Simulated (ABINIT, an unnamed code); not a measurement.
Planning a run of ABINIT 10.8.3 on AgCl (Pm-3m). The input:

```
acell 3*1.0 Angstrom
rprim 
  3.433973000000 0.000000000000 0.000000000000
  0.000000000000 3.433973000000 0.000000000000
  0.000000000000 0.000000000000 3.433973000000
ntypat 2
znucl 47 17
natom 2
typat 1 2
xred 
  0.000000000000 0.000000000000 0.000000000000
  0.500000000000 0.500000000000 0.500000000000
pp_dirpath "pseudos"
pseudos "Ag.upf, Cl.upf"
ecut 39
ngkpt 8 8 8
nshiftk 1
shiftk 0.11 0.21 0.31
kptopt 3
chksymbreak 0
iscf -2
irdden 1
istwfk *1
nband 27
nbdbuf 4
tolwfr 1e-09
nstep 60
prtvol 0
indata_prefix "in"
outdata_prefix "out"
tmpdata_prefix "tmp"
```

```sh
OMP_NUM_THREADS=1 mpirun -n 4 abinit run.abi > log
```

**Question.** Estimate wall time and host memory on 4 MPI ranks of Intel Xeon 6975P-C (Granite Rapids), shared host.

It took 1.8 min; on shared hardware allow 53 s to 3.5 min. Peak host memory was 0.98 GiB.

[Paths, hosts, dates, memory and timing lines, banners, echoed tables and standing remarks are left out of the program output.]

[Logs are printed without paths, hosts, clocks, repeated set-up lines and the standing remarks that a program may print on its own settings, such as how far it seeks lower states.]

[Runs of the session that timed out or met a known fault of the program may be left out.]

[Hosts, paths, dates, database ids (printed as entryN), source tags and the programs' standing remarks are cut or masked in the printed files.]

[G0W0 gaps are taken among the corrected bands and points alone; a level outside them can change the order at an edge.]

[Where the unnamed code stands beside ABINIT at settings called matched, ABINIT's density can come from a denser mesh and the files from another edition; pairs whose starting gaps differed by over 0.03 eV were left out, so agreement reads better than it is.]
